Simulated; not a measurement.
# VCl2O (model structure): what the settings do to the optical spectrum

Settings are changed, step by step, from a base run on VCl2O (model structure). The structure is a model built here, which may or may not match a known phase.

Program: an electronic-structure code. Level of theory: DFT, PBE+U, plane-wave PAW, default files, scalar-relativistic, independent-particle optical response without local fields. Results are calculated unless marked as measured.

## Step 1: The structure

The cell holds 4 atoms: 1 V, 2 Cl and 1 O. Its edges and angles: a = 4.779 Å, b = 3.408 Å, c = 30.379 Å, α = 90.0°, β = 90.0°, γ = 135.5°. All Br replaced by Cl in a single layer of VBr2O. Vacuum lies along c. The height across the vacuum is the one that the program set for its solve, not the one typed.

As a file:

```cif
data_structure
_symmetry_space_group_name_H-M 'P 1'
_symmetry_Int_Tables_number 1
_cell_length_a 4.7794
_cell_length_b 3.4084
_cell_length_c 30.3795
_cell_angle_alpha 90.000
_cell_angle_beta 90.000
_cell_angle_gamma 135.506
_cell_volume 346.83
loop_
_atom_site_label
_atom_site_type_symbol
_atom_site_fract_x
_atom_site_fract_y
_atom_site_fract_z
_atom_site_occupancy
V1 V 0.00022 0.50013 0.32159 1
Cl2 Cl 0.00000 0.00000 0.26745 1
Cl3 Cl 0.00045 0.00025 0.37574 1
O4 O 0.50022 0.00013 0.32159 1
```

## Step 2: Relaxation

The structure was built or cut out here, so it is relaxed before any spectrum is computed.

This step: DFT, PBE+U, plane-wave PAW, default files, scalar-relativistic, relaxation.

Input file input.yaml:

```yaml
crystal:
  lattice:
    - [4.779367, 0.0, 0.0]
    - [-2.43126861, 2.38868902, 0.0]
    - [0.0, 0.0, 19.53960154]
  atoms:
    - { symbol: V, position: [0.00022274, 0.50012596, 0.5], spin: 2.0 }
    - { symbol: Cl, position: [0.0, 0.0, 0.41581846] }
    - { symbol: Cl, position: [0.00044548, 0.00025193, 0.58418154] }
    - { symbol: O, position: [0.50022274, 0.00012596, 0.5] }
  periodic: [true, true, false]
magnetization:
  spin_polarized: true
kpoints:
  mp_grid: { grid: [8, 11, 1] }
scf:
  occupations: { method: fermi_dirac, width: 0.05 }
hamiltonian:
  xc: pbe
  pseudopotentials: { kind: paw }
  hubbard: [{ species: V, l: d, u_eff: 3.25 }]
output:
  forces: true
  stress: true
relax:
  f_tol: 0.02
  max_steps: 50
  cell: {}
```

The run is started by

```
> dft run input.yaml --threads 4 --pin off --max-ram 8192MiB --backend cpu --events-out ev --progress --plain --runs-dir out
```

Numbers of over 12 decimals in the logs are rounded to 6 here.

What it wrote:

```text
[...]
cell:  # Å, volume = 386.6132 Å³
    - [5.044711, 0.100228, 0]
    - [-2.516156, 2.472676, 0]
    - [0, 0, 30.379495]
  atoms:
    - { symbol: V, position: [0.00022274, 0.500126, 0.321592] }
    - { symbol: Cl, position: [0.000222747, 0.000125735, 0.266936] }
    - { symbol: Cl, position: [0.000222733, 0.00012619, 0.376248] }
    - { symbol: O, position: [0.500223, 0.000125962, 0.321592] }
[key lines of the parts left out:]
SCF converged after 8 iterations
Magnetization: 1.0000 μB (17.0000 up, 16.0000 down)
Free energy (F): -5640.031669 eV
Fermi energy:    -7.029587 eV
P = ½ c Tr σ = 0.0349 N/m
```

Run time: 84 s. Hardware: 4 threads of Intel Xeon 6975P-C (Granite Rapids), shared host; peak memory 1.4 GiB; 5.4 min of CPU time.

With the open boundary the program solves in a cell lengthened to 30.4 Å along the normal; volumes below are of that cell.

Step by step:

```csv
step,energy less that of the first step (eV),largest force component (eV/Å),volume (Å³)
1,0.0000,0.6791,346.83
2,-0.5521,0.0837,368.08
3,-0.6531,0.0322,382.25
4,-0.6598,0.0384,385.47
5,-0.6602,0.0043,384.91
6*,-0.6772,0.0043,384.91
7,-0.6774,0.0009,386.61
8*,-0.6778,0.0009,386.61
8*,-0.6778,0.0009,386.61
```

Relaxation steps marked * repeat the geometry before them on a plane-wave basis chosen anew for their cell, so energy and pressure can jump there.

Forces are held to the 2 operations that the run works with; a distortion that breaks them can't arise in this run.

| cell as run | before | after | change |
| --- | --- | --- | --- |
| a (Å) | 4.779 | 5.046 | +5.6 % |
| b (Å) | 3.408 | 3.528 | +3.5 % |
| γ (°) | 135.51 | 134.36 | -0.8 % |

The atoms that moved most (Å, along periodic axes as changes of fractional coordinates times the final cell, across vacuum about the mean position):

| atom | dx | dy | dz | length |
| --- | --- | --- | --- | --- |
| Cl2 | 0.001 | 0.000 | -0.016 | 0.016 |
| Cl3 | -0.001 | 0.000 | 0.016 | 0.016 |

Final coordinates:

```cif
data_structure
_symmetry_space_group_name_H-M 'P 1'
_symmetry_Int_Tables_number 1
_cell_length_a 5.0457
_cell_length_b 3.5278
_cell_length_c 30.3795
_cell_angle_alpha 90.000
_cell_angle_beta 90.000
_cell_angle_gamma 134.361
_cell_volume 386.61
loop_
_atom_site_label
_atom_site_type_symbol
_atom_site_fract_x
_atom_site_fract_y
_atom_site_fract_z
_atom_site_occupancy
V1 V 0.00022 0.50013 0.32159 1
Cl2 Cl 0.00022 0.00013 0.26694 1
Cl3 Cl 0.00022 0.00013 0.37625 1
O4 O 0.50022 0.00013 0.32159 1
```

The relaxation ends with a largest force component of 8.5e-4 eV/Å.

## Step 3: Spectrum

The spectrum is a sum over vertical transitions between filled and empty bands at the fixed density, so many empty bands are needed.

This step: DFT, PBE+U, plane-wave PAW, default files, scalar-relativistic, independent-particle optical response without local fields.

Input file input.yaml:

```yaml
crystal:
  lattice:
    - [5.0447107702, 0.1002279413, 0.0]
    - [-2.5161561268, 2.4726759958, 0.0]
    - [0.0, 0.0, 18.32]
  atoms:
    - { symbol: V, position: [0.00022274, 0.5001259625, 0.5], spin: 2.0 }
    - { symbol: Cl, position: [0.0002227474, 0.0001257355, 0.4093658735] }
    - { symbol: Cl, position: [0.0002227326, 0.0001261895, 0.5906341265] }
    - { symbol: O, position: [0.50022274, 0.0001259625, 0.5] }
magnetization:
  spin_polarized: true
kpoints:
  mp_grid: { grid: [10, 10, 1] }
scf:
  occupations: { method: gaussian, width: 0.02 }
hamiltonian:
  xc: pbe
  pseudopotentials: { kind: paw }
  hubbard: [{ species: V, l: d, u_eff: 3.25 }]
output:
  optics:
    e_range: [0, 10]
    de: 0.05
    sigma: 0.1
    nscf_kmesh: { grid: [18, 18, 1] }
    bands: { spectra_wanted_up_to: 10 }
```

What it wrote:

```text
[...]
Crystal: 4 atoms, lattice volume = 233.143 Å³
Basis set: ecut = 420 eV, 4543 PW (Γ)
Bands: 22, of which v1, the nominal top of the filled ones, is band 17 counted from 1 (16 counted from 0)
[...]
k-points: 52 of 100
[...]
SCF 1 converged in 20 iterations: F = -5640.031867 eV  dr2 = 5.22e-12
[...]
SCF converged after 20 iterations
Magnetization: 1.0000 μB (17.0000 up, 16.0000 down)
[...]
Free energy (F): -5640.031867 eV
[...]
Fermi energy:    -3.447183 eV
[...]
(head of the table of spectra)
# eps_inf(xx yy zz) = 3.541231 3.569485 2.304311
# eps_inf_bands = all
# eps_inf_summed_bands(xx yy zz) = 3.460767 3.488896 2.215900
# eps_inf_completed(xx yy zz) = 3.541231 3.569485 2.304311
# k_sum = mesh_cells
# eps2_relative_error = 0.0008
# eps_inf_relative_error = 0.0043
# f_sum_n_eff(xx yy zz) = 16.599397 16.611036 15.587755 of n_electrons = 33.000000
# f_sum_n_eff_momentum_only(xx yy zz) = 17.359222 17.344271 16.940429
# n_bands = 37
# n_bands_set_by = photon_energy
# valid_up_to_ev = 13.479760
# evaluated_top_ev = 81.500000
# all_electron_strengths = true
# band_completion = completed
# lanczos_steps = 12
# wanted_up_to_ev = 10.000000
# change_inside_cells = 0.0021 (estimated)
```

Wall time 2 min (4 threads); peak memory 4 GiB.

This step gave:

- magnetization: 1.0000 μB
- absolute magnetization: 1.474 μB
- site moments: 0.8536, -0.03135, -0.03135, -0.1321 μB
- static polarisability along x: 3.705 Å
- onset (0.5 % absorbance, or the direct gap if higher): 1.160 eV
- strongest absorbance peak: 4.287 eV
- peak absorbance: 8.937 %
- least direct gap on the mesh: 1.103 eV
- bands summed: 37
- spectra valid up to: 13.48 eV
- program's estimate of the k-sum error in Im epsilon: 0.08 %
- electrons in the f-sum: 16.60

The absorbance of the free sheet has structure finer than the step of the table below, so its rows give means over 0.25 eV, whole bins alone (the curve runs from 0 to 10 eV). Peaks (eV: height): E ∥ x 1.950: 5.30, 2.950: 6.68, 4.300: 8.92, 4.750: 8.08, 5.850: 7.23, 6.300: 6.83, 9.400: 4.13; E ∥ y 1.950: 5.45, 2.950: 6.86, 4.300: 8.75, 4.750: 7.91, 5.850: 7.17, 6.300: 6.81, 9.400: 4.11.

Table of absorbance of the free sheet by photon energy; means over each step:

```csv
photon energy (eV),E ∥ x (%),E ∥ y (%)
0.75,3.6e-5,3.4e-5
1.00,0.0780,0.0750
1.25,1.36,1.37
1.50,3.65,3.74
1.75,4.53,4.65
2.00,4.82,4.96
2.25,2.73,2.79
2.50,2.35,2.39
2.75,4.33,4.43
3.00,6.38,6.55
3.25,5.48,5.57
3.50,4.39,4.44
3.75,3.74,3.74
4.00,4.22,4.16
4.25,8.13,7.97
4.50,6.90,6.78
4.75,7.71,7.56
5.00,5.96,5.91
5.25,5.91,5.93
5.50,6.39,6.40
5.75,6.80,6.76
6.00,6.20,6.15
6.25,6.53,6.51
6.50,5.38,5.38
6.75,4.52,4.48
7.00,4.06,4.02
7.25,3.36,3.34
7.50,2.56,2.55
7.75,2.51,2.50
8.00,2.46,2.45
8.25,1.94,1.95
8.50,1.59,1.60
8.75,1.38,1.39
9.00,1.82,1.82
9.25,3.37,3.34
9.50,3.85,3.84
9.75,3.32,3.32
```

## Step 4: Sum at the mesh points, 18×18×1

Without k·p interpolation the sum runs over the mesh points alone, as most programs do it; it is cheaper and noisier.

Changes to input.yaml since step 3:

```diff
@@ -26,2 +26,3 @@
     nscf_kmesh: { grid: [18, 18, 1] }
+    kdotp_interpolation: "off"
     bands: { spectra_wanted_up_to: 10 }
```

What it wrote:

```text
[...]
Crystal: 4 atoms, lattice volume = 233.143 Å³
Basis set: ecut = 420 eV, 4543 PW (Γ)
Bands: 22, of which v1, the nominal top of the filled ones, is band 17 counted from 1 (16 counted from 0)
[...]
k-points: 52 of 100
[...]
SCF 1 converged in 20 iterations: F = -5640.031867 eV  dr2 = 5.22e-12
[...]
SCF converged after 20 iterations
Magnetization: 1.0000 μB (17.0000 up, 16.0000 down)
[...]
Free energy (F): -5640.031867 eV
[...]
Fermi energy:    -3.447183 eV
[...]
(head of the table of spectra)
# eps_inf(xx yy zz) = 3.540018 3.568352 2.304491
# eps_inf_bands = all
# eps_inf_summed_bands(xx yy zz) = 3.459561 3.487769 2.216078
# eps_inf_completed(xx yy zz) = 3.540018 3.568352 2.304491
# k_sum = mesh_points (output.optics.kdotp_interpolation: off)
# eps_inf_relative_error = 0.0044
# f_sum_n_eff(xx yy zz) = 16.598109 16.611829 15.595038 of n_electrons = 33.000000
# f_sum_n_eff_momentum_only(xx yy zz) = 17.348131 17.336628 16.940543
# n_bands = 37
# n_bands_set_by = photon_energy
# valid_up_to_ev = 13.562010
# evaluated_top_ev = 81.450000
# all_electron_strengths = true
# band_completion = completed
# lanczos_steps = 11
# wanted_up_to_ev = 10.000000
```

Run time: 62 s. Hardware: 4 threads; peak memory 4 GiB.

This step gave:

```
static polarisability along x : 3.703 Å
spectra valid up to           : 13.56 eV
```

The sum runs over mesh points 0.14 Å⁻¹ apart with no interpolation, so peaks are partly noise of the mesh and static values carry its error.

The absorbance of the free sheet, E ∥ x has structure finer than the step of the table below, so its rows give means over 0.5 eV, whole bins alone (the curve runs from 0 to 10 eV). Peaks (eV: height): base run 1.95: 5.30, 2.95: 6.68, 4.30: 8.92, 4.75: 8.08, 5.85: 7.23, 6.30: 6.83, 9.40: 4.13; sum at the mesh points, 18×18×1 1.75: 5.47, 2.95: 6.61, 4.30: 8.96, 4.70: 8.29, 5.50: 7.37, 6.25: 7.68, 7.00: 5.64.

The runs together, line E ∥ x. Table of absorbance of the free sheet, E ∥ x by photon energy; means over each step:

| photon energy (eV) | base run (%) | sum at the mesh points, 18×18×1 (%) |
| --- | --- | --- |
| 0.5 | 0 | 0 |
| 1.0 | 0.216 | 0.196 |
| 1.5 | 3.40 | 3.42 |
| 2.0 | 4.38 | 4.32 |
| 2.5 | 2.63 | 2.66 |
| 3.0 | 5.92 | 5.90 |
| 3.5 | 4.45 | 4.48 |
| 4.0 | 4.92 | 4.94 |
| 4.5 | 7.55 | 7.58 |
| 5.0 | 6.31 | 6.37 |
| 5.5 | 6.39 | 6.28 |
| 6.0 | 6.45 | 6.55 |
| 6.5 | 5.53 | 5.19 |
| 7.0 | 4.04 | 4.49 |
| 7.5 | 2.66 | 2.30 |
| 8.0 | 2.40 | 2.58 |
| 8.5 | 1.59 | 1.56 |
| 9.0 | 1.99 | 1.95 |
| 9.5 | 3.69 | 3.66 |

The static polarisability stays at 3.70 Å and the least direct gap stays at 1.10 eV, in 52 % of the base run's time.

## Step 5: Uniaxial strain, x +6.0 %

Deforming the cell changes overlaps and with them gaps and oscillator strengths.

input.yaml, the sections that differ from step 4:

```yaml
crystal:
  lattice:
    - [5.3473934164, 0.1002279413, 0.0]
    - [-2.6671254944, 2.4726759958, 0.0]
    - [0.0, 0.0, 18.32]
  atoms:
    - { symbol: V, position: [0.00022274, 0.5001259625, 0.5], spin: 2.0 }
    - { symbol: Cl, position: [0.0002227474, 0.0001257355, 0.4093658735] }
    - { symbol: Cl, position: [0.0002227326, 0.0001261895, 0.5906341265] }
    - { symbol: O, position: [0.50022274, 0.0001259625, 0.5] }
kpoints:
  mp_grid: { grid: [7, 10, 1] }
output:
  optics:
    e_range: [0, 10]
    de: 0.05
    sigma: 0.1
    nscf_kmesh: { grid: [14, 18, 1] }
    bands: { spectra_wanted_up_to: 10 }
# magnetization, scf, hamiltonian: as in step 4
```

What it wrote:

```text
[...]
Crystal: 4 atoms, lattice volume = 247.131 Å³
Basis set: ecut = 420 eV, 4819 PW (Γ)
Bands: 22, of which v1, the nominal top of the filled ones, is band 17 counted from 1 (16 counted from 0)
[...]
k-points: 36 of 70
[...]
SCF 1 converged in 24 iterations: F = -5639.899662 eV  dr2 = 1.57e-12
[...]
SCF converged after 24 iterations
Magnetization: 1.0000 μB (17.0000 up, 16.0000 down)
[...]
Free energy (F): -5639.899662 eV
[...]
Fermi energy:    -3.715257 eV
[...]
(head of the table of spectra)
# eps_inf(xx yy zz) = 3.859643 4.028654 2.282478
# eps_inf_bands = all
# eps_inf_summed_bands(xx yy zz) = 3.780341 3.942922 2.191526
# eps_inf_completed(xx yy zz) = 3.859643 4.028654 2.282478
# k_sum = mesh_cells
# eps2_relative_error = 0.0009
# eps_inf_relative_error = 0.0043
# f_sum_n_eff(xx yy zz) = 16.486477 16.130178 15.276417 of n_electrons = 33.000000
# f_sum_n_eff_momentum_only(xx yy zz) = 17.208547 16.821542 16.552898
# n_bands = 37
# n_bands_set_by = photon_energy
# valid_up_to_ev = 13.148958
# evaluated_top_ev = 81.350000
# all_electron_strengths = true
# band_completion = completed
# lanczos_steps = 12
# wanted_up_to_ev = 10.000000
# change_inside_cells = 0.0024 (estimated)
```

Run time: 91 s. Hardware: 4 threads; peak memory 4.4 GiB.

Numbers from this step:

- absolute magnetization: 1.637 μB
- site moments: 0.9366, -0.04447, -0.04447, -0.1807 μB
- static polarisability along x: 4.169 Å
- onset (0.5 % absorbance, or the direct gap if higher): 1.010 eV
- strongest absorbance peak: 4.502 eV
- peak absorbance: 9.893 %
- least direct gap on the mesh: 0.8690 eV
- spectra valid up to: 13.15 eV
- program's estimate of the k-sum error in Im epsilon: 0.09 %
- electrons in the f-sum: 16.49

The atoms keep their fractional positions in the strained cell; they aren't relaxed.

The absorbance of the free sheet, E ∥ x has structure finer than the step of the table below, so its rows give means over 0.5 eV, whole bins alone (the curve runs from 0 to 10 eV). Peaks (eV: height): base run 1.95: 5.30, 2.95: 6.68, 4.30: 8.92, 4.75: 8.08, 5.85: 7.23, 6.30: 6.83, 9.40: 4.13; uniaxial strain, x +6.0 % 1.70: 6.11, 2.95: 8.17, 3.95: 8.82, 4.50: 9.89, 5.45: 7.57.

The runs together, line E ∥ x. Absorbance of the free sheet, E ∥ x against photon energy; means over each step:

```
photon energy (eV)  base run (%)  uniaxial strain, x +6.0 % (%)
               0.5             0                         6.0e-4
               1.0         0.216                          0.970
               1.5          3.40                           4.94
               2.0          4.38                           2.81
               2.5          2.63                           1.99
               3.0          5.92                           6.67
               3.5          4.45                           3.77
               4.0          4.92                           6.80
               4.5          7.55                           7.73
               5.0          6.31                           5.90
               5.5          6.39                           7.18
               6.0          6.45                           6.04
               6.5          5.53                           4.36
               7.0          4.04                           2.43
               7.5          2.66                           2.39
               8.0          2.40                           1.44
               8.5          1.59                           1.31
               9.0          1.99                           2.18
               9.5          3.69                           3.21
```

The static polarisability goes from 3.70 to 4.17 Å, the least direct gap goes from 1.10 to 0.869 eV, the onset goes from 1.16 to 1.01 eV and the strongest peak goes from 4.29 to 4.50 eV, in 76 % of the base run's time.

## Step 6: Another setting tried

In this try the input is made faulty on purpose, to show what that does.

Changes to input.yaml since step 5:

```diff
@@ -2,4 +2,4 @@
   lattice:
-    - [5.3473934164, 0.1002279413, 0.0]
-    - [-2.6671254944, 2.4726759958, 0.0]
+    - [5.0447107702, 0.1002279413, 0.0]
+    - [-2.5161561268, 2.4726759958, 0.0]
     - [0.0, 0.0, 18.32]
@@ -13,5 +13,6 @@
 kpoints:
-  mp_grid: { grid: [7, 10, 1] }
+  mp_grid: { grid: [10, 10, 1] }
 scf:
   occupations: { method: gaussian, width: 0.02 }
+  max_iter: 60
 hamiltonian:
@@ -24,4 +25,4 @@
     de: 0.05
-    sigma: 0.1
-    nscf_kmesh: { grid: [14, 18, 1] }
+    sigma: "100 fs"
+    nscf_kmesh: { grid: [18, 18, 1] }
     bands: { spectra_wanted_up_to: 10 }
```

What it wrote:

```text
Error: YAML parse error: error: line 26 column 12: expected [energy], got [time] (`fs`)
  --> <input>:26:12
   |
24 |     e_range: [0, 10]
25 |     de: 0.05
26 |     sigma: "100 fs"
   |            ^ expected [energy], got [time] (`fs`)
27 |     nscf_kmesh: { grid: [18, 18, 1] }
28 |     bands: { spectra_wanted_up_to: 10 }
   |
```

Elapsed: 0.02 s, on 4 threads; peak memory 0.031 GiB.

The run ended with an error.

The program's message: “Error: YAML parse error: error: line 26 column 12: expected [energy], got [time] (`fs`)”

The change that led to it: output.optics.sigma = "100 fs".

The base run's input doesn't have this fault.

(Part 1 of 2 ends here.)

[Logs are printed without paths, hosts, clocks, repeated set-up lines and the standing remarks that a program may print on its own settings, such as how far it seeks lower states.]

[Hosts, paths, dates, database ids (printed as entryN), source tags and the programs' standing remarks are cut or masked in the printed files.]
